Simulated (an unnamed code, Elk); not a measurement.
# InF (model structure): optical spectrum from first principles, part 2 of 2

Aim: the dielectric function of InF (model structure), and the optical constants that follow from it. The structure is a model built here, which may or may not match a known phase. It was built so: All Cl replaced by F in the Cmcm structure of InCl. The cell is first relaxed with the unnamed code.

Elk 11.2.3 (patched build); DFT, PBE, all-electron APW+lo, Dirac cores, scalar-relativistic bands, independent-particle optical response without local fields.

So far: Set-up; Relaxation.

**3. Ground state**

The self-consistent density comes first; it also tells whether there is a gap, which decides the occupations and the need for a Drude term.

This step: DFT, PBE, all-electron APW+lo, Dirac cores, scalar-relativistic bands, ground state (Elk 11.2.3 (patched build)).

Input file elk.in:

```
tasks
  0
  120

xctype
  20

nempty
  14

lorbcnd
  .true.

rgkmax
  7.0

swidth
  0.0018375

maxscl
  100

epsengy
  1e-05

sppath
  './'

avec
  3.486685990222 -12.880152086234 0.000000000000
  3.486685990222 12.880152086234 0.000000000000
  0.000000000000 0.000000000000 7.028315224787

atoms
  2
  'In.in'
  2
  0.635488696400 0.364511303600 0.250000000000   0.000 0.000 0.000
  0.364511303600 0.635488696400 0.750000000000   0.000 0.000 0.000
  'F.in'
  2
  0.194251863400 0.805748136600 0.750000000000   0.000 0.000 0.000
  0.805748136600 0.194251863400 0.250000000000   0.000 0.000 0.000

ngridk
  9 9 9
```

Run with:

```sh
OMP_NUM_THREADS=4 elk
```

Numbers of over 12 decimals in the logs are rounded to 6 here.

The program printed:

```text
┌─────────────────────────┐
│ Elk code version 11.2.3 │
└─────────────────────────┘

All units are atomic (Hartree, Bohr, etc.)

┌─────────────────────────────────────────────────┐
│ Ground-state run starting from atomic densities │
└─────────────────────────────────────────────────┘

Lattice vectors :
   3.486685990      -12.88015209       0.000000000
   3.486685990       12.88015209       0.000000000
   0.000000000       0.000000000       7.028315225

Reciprocal lattice vectors :
  0.9010254042     -0.2439095930       0.000000000
  0.9010254042      0.2439095930      -0.000000000
  -0.000000000       0.000000000      0.8939817163

Unit cell volume      :    631.2698611
Brillouin zone volume :   0.3929384701

Muffin-tin inner radius fraction :   0.1000000000E-01

Nuclei treated as point charges

Species : 1 (In)
 parameters loaded from : In.in
 name : indium
 nuclear charge    :   -49.00000000
 electronic charge :    49.00000000
 atomic mass :    209300.4102
 muffin-tin radius :    2.450745851
 number of radial points in muffin-tin :   1193
 inner part over the whole radius :   0.9979194798E-02
 number on inner part of muffin-tin    :    849
 approximate nuclear radius :   0.8768807633E-04
 number of mesh points to nuclear radius :    429
 atomic positions (lattice), magnetic fields (Cartesian) :
  1 :   0.13548870  0.36451130  0.25000000    0.00000000  0.00000000  0.00000000
  2 :  -0.13548870 -0.36451130 -0.25000000    0.00000000  0.00000000  0.00000000

Species : 2 (F)
 parameters loaded from : F.in
 name : fluorine
 nuclear charge    :   -9.000000000
 electronic charge :    9.000000000
 atomic mass :    34631.97045
 muffin-tin radius :    1.885189116
 number of radial points in muffin-tin :    593
 inner part over the whole radius :   0.9881453891E-02
 number on inner part of muffin-tin    :    409
 approximate nuclear radius :   0.5278478738E-04
 number of mesh points to nuclear radius :    175
 atomic positions (lattice), magnetic fields (Cartesian) :
  1 :  -0.30574814 -0.19425186 -0.25000000    0.00000000  0.00000000  0.00000000
  2 :   0.30574814  0.19425186  0.25000000    0.00000000  0.00000000  0.00000000

Total number of atoms per unit cell :    4
Total muffin-tin volume :    179.4427898
 ratio of muffin-tin to unit cell volume :   0.2842568621

Spin treatment :
 spin-unpolarised

Number of Bravais lattice symmetries :    8
Number of crystal symmetries         :    8
Crystal has inversion symmetry
Real symmetric eigensolver will be used

k-point grid :      9     9     9
k-point offset :    0.000000000       0.000000000       0.000000000
k-point set is reduced with full crystal symmetry group
Total number of k-points :      125

Muffin-tin radius times maximum |G+k| :    7.000000000
 using average radius
Maximum |G+k| for APW functions       :    3.228830714
Maximum (1/2)|G+k|²                   :    5.212673891
Maximum |G| for potential and density :    12.00000000
Constant for pseudocharge density :    7
 order of it for each species :   14  14
 order of it for pair densities of each species (exact exchange by exxq0 0: 14) :   13   6
Radial integration step length :    1

G-vector grid sizes :     54    54    27
Number of G-vectors :    18447

Maximum angular momentum used for
 APW functions            :    8
 outer part of muffin-tin :    6
 inner part of muffin-tin :    2

Total nuclear charge    :   -116.0000000
Total core charge       :    64.00000000
Total valence charge    :    52.00000000
Total excess charge     :    0.000000000
Total electronic charge :    116.0000000

Effective Wigner radius, rₛ :    1.091162634

Number of empty states         :     56
Total number of valence states :     83
Total number of core states    :     64

Conduction state local-orbitals added automatically
Third-order local-orbitals added for an l without core states : F
Total number of local-orbitals :    246

Exchange-correlation functional :     20     0     0
 Perdew-Burke-Ernzerhof, Phys. Rev. Lett. 77, 3865 (1996)
 gradient requirement :    1
 generalised gradient approximation (GGA)

Smearing type :    3
 Fermi-Dirac
Smearing width :   0.1837500000E-02
Effective electronic temperature (K) :    580.2366081

Mixing type :    3
 Broyden mixing, J. Phys. A: Math. Gen. 17, L317 (1984)

Kohn-Sham potential initialised from atomic data

┌──────────────────────────────┐
│ Self-consistent loop started │
└──────────────────────────────┘

┌─────────────────┐
│ Loop number : 1 │
└─────────────────┘

Energies :
 Fermi                       :     0.40967279441477E-02
 sum of occupied eigenvalues :     -7204.2984123276
 electron kinetic            :      12564.137752053
 core electron kinetic       :      12090.535892695
 Coulomb                     :     -24189.622120757
 Coulomb potential           :     -19314.695550738
 nuclear-nuclear             :     -1093.1865280178
 electron-nuclear            :     -26899.172145382
 Hartree                     :      3802.7365526423
 Madelung                    :     -14532.274345388
 xc potential                :     -453.74061364193
 exchange                    :     -335.42357143246
 correlation                 :     -5.849894
 electron entropic           :    -0.50755799335369E-09
 total energy                :     -11966.757834506

Density of states at Fermi energy :   0.8610566819E-05
 (states/Hartree/unit cell)

Estimated indirect band gap :   0.5680900695E-01
 from k-point 89 to k-point 14
Estimated direct band gap   :   0.6677787041E-01
 at k-point 14

Charges :
 core                        :    64.00000000
 valence                     :    52.00000000
 interstitial                :    4.285957466
 muffin-tins (core leakage)
  species : 1 (In)
   atom 1                    :    46.78237142     (  0.3012111053E-03)
   atom 2                    :    46.78237142     (  0.3012111053E-03)
  species : 2 (F)
   atom 1                    :    9.074649850     ( -0.2906469652E-06)
   atom 2                    :    9.074649850     ( -0.2906469652E-06)
 total in muffin-tins        :    111.7140425
 total calculated charge     :    115.9994673
 total charge                :    116.0000000
 error                       :   0.5327141238E-03

┌─────────────────┐
│ Loop number : 2 │
└─────────────────┘

Energies :
 Fermi                       :     0.48029292218077E-02
 sum of occupied eigenvalues :     -7204.2163583049
 electron kinetic            :      12563.912924796
 core electron kinetic       :      12090.429169613
 Coulomb                     :     -24189.563290020
 Coulomb potential           :     -19314.679887319
 nuclear-nuclear             :     -1093.1865280178
 electron-nuclear            :     -26899.067086569
 Hartree                     :      3802.6903245672
 Madelung                    :     -14532.223346360
 xc potential                :     -453.44939578230
 exchange                    :     -335.41027993186
 correlation                 :     -5.849817
 electron entropic           :    -0.49878432443194E-09
 total energy                :     -11966.910462560

Density of states at Fermi energy :   0.8453866159E-05
 (states/Hartree/unit cell)

Estimated indirect band gap :   0.5679591693E-01
 from k-point 89 to k-point 14
Estimated direct band gap   :   0.6652067442E-01
 at k-point 14

Charges :
 core                        :    64.00000000
 valence                     :    52.00000000
 interstitial                :    4.296416985
 muffin-tins (core leakage)
  species : 1 (In)
   atom 1                    :    46.78447383     (  0.3010907092E-03)
   atom 2                    :    46.78447383     (  0.3010907092E-03)
  species : 2 (F)
   atom 1                    :    9.067317680     ( -0.2906467307E-06)
   atom 2                    :    9.067317680     ( -0.2906467307E-06)
 total in muffin-tins        :    111.7035830
 total calculated charge     :    115.9994676
 total charge                :    116.0000000
 error                       :   0.5324083822E-03

RMS change in Kohn-Sham potential (target) :   0.8472475166     (  0.1000000000E-05)
Absolute change in total energy (target)   :   0.1526280544     (  0.1000000000E-04)

[... 14 loops left out ...]

┌──────────────────┐
│ Loop number : 17 │
└──────────────────┘

Energies :
 Fermi                       :     0.85260765288330E-01
 sum of occupied eigenvalues :     -7195.7299373972
 electron kinetic            :      12561.297008774
 core electron kinetic       :      12089.884595839
 Coulomb                     :     -24186.880300613
 Coulomb potential           :     -19312.716218510
 nuclear-nuclear             :     -1093.1865280178
 electron-nuclear            :     -26895.459942231
 Hartree                     :      3801.7661696360
 Madelung                    :     -14530.522191358
 xc potential                :     -444.31072766084
 exchange                    :     -334.93603600055
 correlation                 :     -5.847974
 electron entropic           :    -0.26408800153118E-09
 total energy                :     -11966.367301775

Density of states at Fermi energy :   0.4334148161E-05
 (states/Hartree/unit cell)

Estimated indirect band gap :   0.5833124328E-01
 from k-point 64 to k-point 14
Estimated direct band gap   :   0.5969969939E-01
 at k-point 14

Charges :
 core                        :    64.00000000
 valence                     :    52.00000000
 interstitial                :    4.636287184
 muffin-tins (core leakage)
  species : 1 (In)
   atom 1                    :    46.90355148     (  0.2963094467E-03)
   atom 2                    :    46.90355148     (  0.2963094467E-03)
  species : 2 (F)
   atom 1                    :    8.778304929     ( -0.2906412782E-06)
   atom 2                    :    8.778304929     ( -0.2906412782E-06)
 total in muffin-tins        :    111.3637128
 total calculated charge     :    115.9994792
 total charge                :    116.0000000
 error                       :   0.5207966349E-03

RMS change in Kohn-Sham potential (target) :   0.2926819515E-07 (  0.1000000000E-05)
Absolute change in total energy (target)   :   0.3481101885E-05 (  0.1000000000E-04)

Convergence targets achieved

┌──────────────────┐
│ Loop number : 18 │
└──────────────────┘

Energies :
 Fermi                       :     0.85260760194304E-01
 sum of occupied eigenvalues :     -7195.7299374666
 electron kinetic            :      12561.297008890
 core electron kinetic       :      12089.884595960
 Coulomb                     :     -24186.880299973
 Coulomb potential           :     -19312.716218357
 nuclear-nuclear             :     -1093.1865280178
 electron-nuclear            :     -26895.459941090
 Hartree                     :      3801.7661691346
 Madelung                    :     -14530.522190795
 xc potential                :     -444.31072799995
 exchange                    :     -334.93603595372
 correlation                 :     -5.847974
 electron entropic           :    -0.26408842743821E-09
 total energy                :     -11966.367300973

Density of states at Fermi energy :   0.4334155547E-05
 (states/Hartree/unit cell)

Estimated indirect band gap :   0.5833123697E-01
 from k-point 64 to k-point 14
Estimated direct band gap   :   0.5969969311E-01
 at k-point 14

Charges :
 core                        :    64.00000000
 valence                     :    52.00000000
 interstitial                :    4.636287220
 muffin-tins (core leakage)
  species : 1 (In)
   atom 1                    :    46.90355148     (  0.2963094463E-03)
   atom 2                    :    46.90355148     (  0.2963094463E-03)
  species : 2 (F)
   atom 1                    :    8.778304912     ( -0.2906409229E-06)
   atom 2                    :    8.778304912     ( -0.2906409229E-06)
 total in muffin-tins        :    111.3637128
 total calculated charge     :    115.9994792
 total charge                :    116.0000000
 error                       :   0.5207966318E-03

┌──────────────────────────────┐
│ Self-consistent loop stopped │
└──────────────────────────────┘

Warning : core states of species 1 leak from the muffin-tin :   0.2963094463E-03

Wrote STATE.OUT
```

Numbers from this step:

* total energy: -11966 Ha
* Fermi energy: 2.320 eV
* DOS at the Fermi level: 1.59e-7 states/eV/cell
* gap on the k-mesh: 1.587 eV
* direct gap on the mesh: 1.625 eV

There is a gap, 1.59 eV on this mesh (points off the mesh can give less), so no carriers' term is needed.

**4. Independent particles**

With the density converged, the vertical transitions are summed over the zone.

This step: DFT, PBE, all-electron APW+lo, Dirac cores, scalar-relativistic bands, independent-particle optical response without local fields (Elk 11.2.3 (patched build)).

Edit elk.in of step 3 so:

```diff
@@ -1,4 +1,8 @@
 tasks
-  0
-  120
+  121
+
+optcomp
+  1 1
+  2 2
+  3 3
 
@@ -17,9 +21,7 @@
 swidth
-  0.0018375
+  0.0055124
 
-maxscl
-  100
-
-epsengy
-  1e-05
+wplot
+  400 100 0
+  0.0 0.80849
```

Run with:

```sh
OMP_NUM_THREADS=4 elk
```

The program printed:

```text
┌─────────────────────────────────┐
│ Elk code version 11.2.3 started │
└─────────────────────────────────┘

Info(readinput): the functional depends on the density's gradient
 muffin-tin radial points multiplied by    2.00000
 (not where nrmtscf is given)

┌────────────────────┐
│ Current task : 121 │
└────────────────────┘
Info(checkmt): changed muffin-tin radius of species 1 (In) from   2.6000 to   2.4507
Info(checkmt): changed muffin-tin radius of species 2 (F) from   2.0000 to   1.8852

Info(findsymcrys): atomic basis shift (lattice) :
  0.5000000000       0.000000000       0.000000000
See GEOMETRY.OUT for new atomic positions

Info(dielectric):
 dielectric tensor written to EPSILON_ij.OUT
 optical conductivity written to SIGMA_ij.OUT
 for components
  i = 1, j = 1
  i = 2, j = 2
  i = 3, j = 3

┌──────────────────┐
│ Elk code stopped │
└──────────────────┘
```

Numbers from this step:

- electronic dielectric constant ε∞, mean over x, y and z (by symmetry where fewer were run): 5.549
- main peak of Im epsilon, first axis: 3.180 eV

Values under the direct gap are tails of Lorentzian lines. Im ε against photon energy; read off at these points:

```csv
photon energy (eV),E ∥ x,E ∥ y,E ∥ z
0.0,0,0,0
1.0,0.111,0.0953,0.133
2.0,0.577,0.634,0.743
3.0,8.78,3.62,7.53
3.2,11.4,5.08,7.75
3.4,8.70,7.11,10.7
3.7,7.58,7.61,9.84
4.0,6.70,7.04,7.22
5.0,3.87,4.67,2.81
6.0,2.83,2.75,1.92
7.0,1.75,2.26,2.02
8.0,2.05,1.85,1.99
9.0,1.47,1.20,1.36
10.0,0.987,0.870,0.907
11.0,0.990,1.16,1.01
12.0,0.485,0.504,0.609
13.0,0.451,0.342,0.369
14.0,0.477,0.455,0.365
15.0,0.484,0.672,0.530
16.0,0.674,0.609,0.695
17.0,0.650,0.651,0.580
18.0,0.531,0.498,0.523
19.0,0.507,0.560,0.533
20.0,0.641,0.614,0.672
21.0,0.463,0.418,0.440
```

Table of Re ε by photon energy:

```csv
photon energy (eV),E ∥ x,E ∥ y,E ∥ z
0,5.60,5.17,5.89
1,5.93,5.44,6.28
2,7.47,6.24,8.35
3,9.51,8.34,7.23
4,0.831,2.96,-0.829
5,-1.05,0.205,0.941
6,0.821,0.641,0.413
7,0.234,0.422,0.285
8,0.582,6.0e-4,0.0213
9,0.0883,-0.0956,0.220
10,0.158,0.381,0.436
11,0.332,0.359,0.374
12,0.379,0.265,0.337
13,0.720,0.634,0.657
14,0.834,0.885,0.847
15,1.00,0.925,1.05
16,0.955,0.870,0.956
17,0.785,0.853,0.784
18,0.815,0.801,0.866
19,0.851,0.932,0.947
20,0.876,0.814,0.817
21,0.680,0.623,0.614
```

The loss function −Im 1/ε at q → 0 has structure finer than the step of the table below, so its rows give means over 1 eV, whole bins alone (the curve runs from 0 to 21.9 eV). Peaks (eV: height): E ∥ x 5.5: 0.522, 10.2: 1.08, 11.9: 1.33, 17.0: 0.627, 20.7: 0.836, 21.5: 0.812; E ∥ y 9.7: 1.08, 11.9: 1.65, 20.7: 0.975; E ∥ z 4.8: 0.439, 9.7: 1.02, 12.0: 1.27, 16.9: 0.625, 20.8: 0.921.

Values under the direct gap are tails of Lorentzian lines. Loss function −Im 1/ε at q → 0 against energy loss; means over each step:

```csv
energy loss (eV),E ∥ x,E ∥ y,E ∥ z
1,0.00325,0.00362,0.00347
2,0.0103,0.0158,0.0139
3,0.0572,0.0437,0.0634
4,0.152,0.116,0.134
5,0.307,0.211,0.318
6,0.383,0.332,0.434
7,0.504,0.369,0.455
8,0.469,0.478,0.526
9,0.658,0.773,0.760
10,0.953,0.930,0.878
11,0.973,0.820,0.892
12,1.11,1.38,1.16
13,0.590,0.704,0.683
14,0.546,0.458,0.460
15,0.398,0.482,0.402
16,0.463,0.515,0.491
17,0.564,0.558,0.568
18,0.560,0.578,0.522
19,0.502,0.503,0.478
20,0.560,0.638,0.592
21,0.736,0.822,0.787
```

Refractive index n and extinction k against photon energy:

```csv
photon energy (eV),"n, E ∥ x","k, E ∥ x","n, E ∥ y","k, E ∥ y"
0,2.37,0,2.27,0
1,2.44,0.0228,2.33,0.0204
2,2.74,0.105,2.50,0.127
3,3.35,1.31,2.95,0.612
4,1.95,1.72,2.30,1.53
5,1.22,1.59,1.56,1.49
6,1.37,1.03,1.32,1.04
7,1.00,0.876,1.17,0.968
8,1.16,0.880,0.962,0.962
9,0.884,0.833,0.744,0.805
10,0.761,0.649,0.816,0.533
11,0.829,0.597,0.886,0.653
12,0.705,0.344,0.646,0.390
13,0.886,0.255,0.823,0.208
14,0.947,0.252,0.970,0.234
15,1.03,0.235,1.02,0.330
16,1.03,0.327,0.983,0.310
17,0.950,0.342,0.981,0.332
18,0.946,0.281,0.934,0.267
19,0.960,0.264,1.00,0.279
20,0.990,0.324,0.958,0.321
21,0.867,0.267,0.829,0.252
```

The reflectivity at normal incidence has structure finer than the step of the table below, so its rows give means over 1 eV, whole bins alone (the curve runs from 0 to 21.9 eV). Peaks (eV: height): E ∥ x 3.2: 38.9, 5.1: 35.3, 6.8: 21.3, 8.7: 18.2; E ∥ y 4.5: 32.6, 6.5: 22.3, 7.6: 25.3, 8.6: 25.3, 11.7: 15.6, 20.6: 5.24; E ∥ z 4.3: 43.2, 5.4: 28.6, 6.8: 19.2, 8.1: 19.9.

Reflectivity at normal incidence against photon energy; means over each step:

```csv
photon energy (eV),E ∥ x (%),E ∥ y (%),E ∥ z (%)
1,17.6,16.1,18.6
2,22.1,18.9,24.5
3,34.2,26.6,32.5
4,33.8,30.7,40.4
5,29.9,29.6,25.5
6,17.0,21.1,18.8
7,16.5,19.9,16.2
8,14.5,22.0,18.3
9,16.9,20.0,14.8
10,12.2,10.0,8.97
11,9.75,10.9,9.68
12,6.31,10.6,7.45
13,2.01,2.52,2.43
14,1.92,1.40,1.33
15,1.34,2.09,1.55
16,2.33,2.22,2.56
17,2.77,2.70,2.54
18,2.27,2.24,1.99
19,1.91,2.14,1.97
20,2.80,3.25,3.15
21,3.24,3.53,3.51
```

Optical constants at common wavelengths, from n + ik = √ε:

```csv
wavelength (nm),n x,k x,R (%) x,1/α x,n y,k y,R (%) y,1/α y
1550,2.41,0.017,17.1,7.2 µm,2.31,0.015,15.7,8.3 µm
1064,2.46,0.028,17.9,3.0 µm,2.36,0.027,16.4,3.2 µm
633,2.72,0.098,21.4,512 nm,2.49,0.125,18.3,402 nm
450,3.48,0.765,32.6,47 nm,2.91,0.376,24.6,95 nm
405,3.34,1.473,36.4,22 nm,2.98,0.658,26.7,49 nm
248,1.22,1.590,34.6,12 nm,1.56,1.495,29.0,13 nm
193,1.18,1.041,19.1,15 nm,1.36,1.163,21.4,13 nm
```

Below the direct gap, k and the depth come from the tails of the Lorentzian lines, not from transitions.

Rows near the edge hang on the gap, which this functional as a rule makes too small, and phonon-assisted absorption is left out.

**5. Summary of results**

```json
{"electronic dielectric constant ε∞, mean over x, y and z (by symmetry where fewer were run) (independent particles)": "5.55", "main peak of Im epsilon, first axis": "3.18 eV"}
```

**Reading.** At this level (PBE, independent particles) InF has a mean ε∞ = 5.55 and n = 2.41 at 1550 nm (E ∥ x), and Im ε peaks at 3.2 eV (E ∥ x). The cell grew by 37.6 % in volume. On the mesh the gap is 1.59 eV and the least direct gap 1.62 eV. Distinct maxima of Im ε, read by a parabola through the highest points, lie at 3.18 eV (12) and 6.07 eV (2.9) for E ∥ x. The static values by axis are 5.60 (x), 5.17 (y), 5.89 (z). Excitons and phonon-assisted transitions are missing, and so are local fields; PBE gaps are as a rule too small, which pulls the onset down and ε∞ up. Spin-orbit coupling is left out although heavy atoms are present. The sum runs over mesh points, so small or evenly spaced maxima can still be ripples of the mesh. The cell grew by 38 % in the relaxation, which can come from the guessed start or, where layers or molecules are weakly bound, from the missing dispersion term; a larger cell lowers ε. Besides steps told in other documents, this task had 3 steps that ran out of time; those not told in a step above aren't shown.

[Machine, clock and banner lines and Python warnings are left out of the logs.]

[Logs are printed without paths, hosts, clocks, repeated set-up lines and the standing remarks that a program may print on its own settings, such as how far it seeks lower states.]

[Hosts, paths, dates, database ids (printed as entryN), source tags and the programs' standing remarks are cut or masked in the printed files.]
